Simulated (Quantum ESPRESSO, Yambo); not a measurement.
Two runs on InP (F-43m).

The database entry behind the starting cell differs from later determinations by our own check (0.1 to 0.3 % short, probably kX units), so it need not match the best structure at ambient conditions.

```
In P
1.0
     0.00000    2.93050    2.93050
     2.93050    0.00000    2.93050
     2.93050    2.93050    0.00000
In P
1 1
Direct
  0.00000 0.00000 0.00000
  0.25000 0.25000 0.25000
```

The cell and positions come from the Crystallography Open Database and are kept as given unless a step says otherwise.

The first (Yambo, G0W0 on PBE, norm-conserving files, 4×4×4 mesh, 255 bands, screening to 231.3 eV, Godby-Needs plasmon pole) moved the gap on the mesh from 0.71 eV to 1.41 eV.

Q: What gap does the second give (Yambo, G0W0 on PBE with spin-orbit coupling, norm-conserving files, 4×4×4 mesh, 196 bands, screening to 136.1 eV, Godby-Needs plasmon pole)?

1.37 eV, that is −0.04 eV from the first. Spin-orbit coupling splits the edge states.

In the G0W0 run levels were corrected at 1 k point alone, so a gap called «on the mesh» is the least over those, and an edge elsewhere would be missed.

The 4×4×4 mesh is coarse for this cell, which bears on the long-range parts of exchange and screening.

Wall times in the study that this comes from, which may hold more runs than are used here (InP, 2 atoms, cutoff 80 Ry), all on 4 MPI ranks of Arm Neoverse V1, shared host:

| program | run | level | k-mesh | bands | wall time |
| --- | --- | --- | --- | --- | --- |
| Quantum ESPRESSO's pw.x | SCF | PBE | 6×6×6 | – | 5.9 s |
| Quantum ESPRESSO's pw.x | states at fixed density | PBE | 4×4×4 | 255 | 24 s |
| Quantum ESPRESSO's pw.x | SCF | PBE, spin-orbit | 6×6×6 | – | 23 s |
| Quantum ESPRESSO's pw.x | states at fixed density | PBE, spin-orbit | 4×4×4 | 510 | 2.6 min |

Each time is that of one step. Some steps read the files of earlier runs, which need not all be listed here.

[Paths, hosts, dates, memory and timing lines, banners, echoed tables and standing remarks are left out of the program output.]

[Logs are printed without paths, hosts, clocks, repeated set-up lines and the standing remarks that a program may print on its own settings, such as how far it seeks lower states.]

[Runs of the session that timed out or met a known fault of the program may be left out.]

[Hosts, paths, dates, database ids (printed as entryN), source tags and the programs' standing remarks are cut or masked in the printed files.]

[This study's Quantum ESPRESSO runs used version 7.5.]
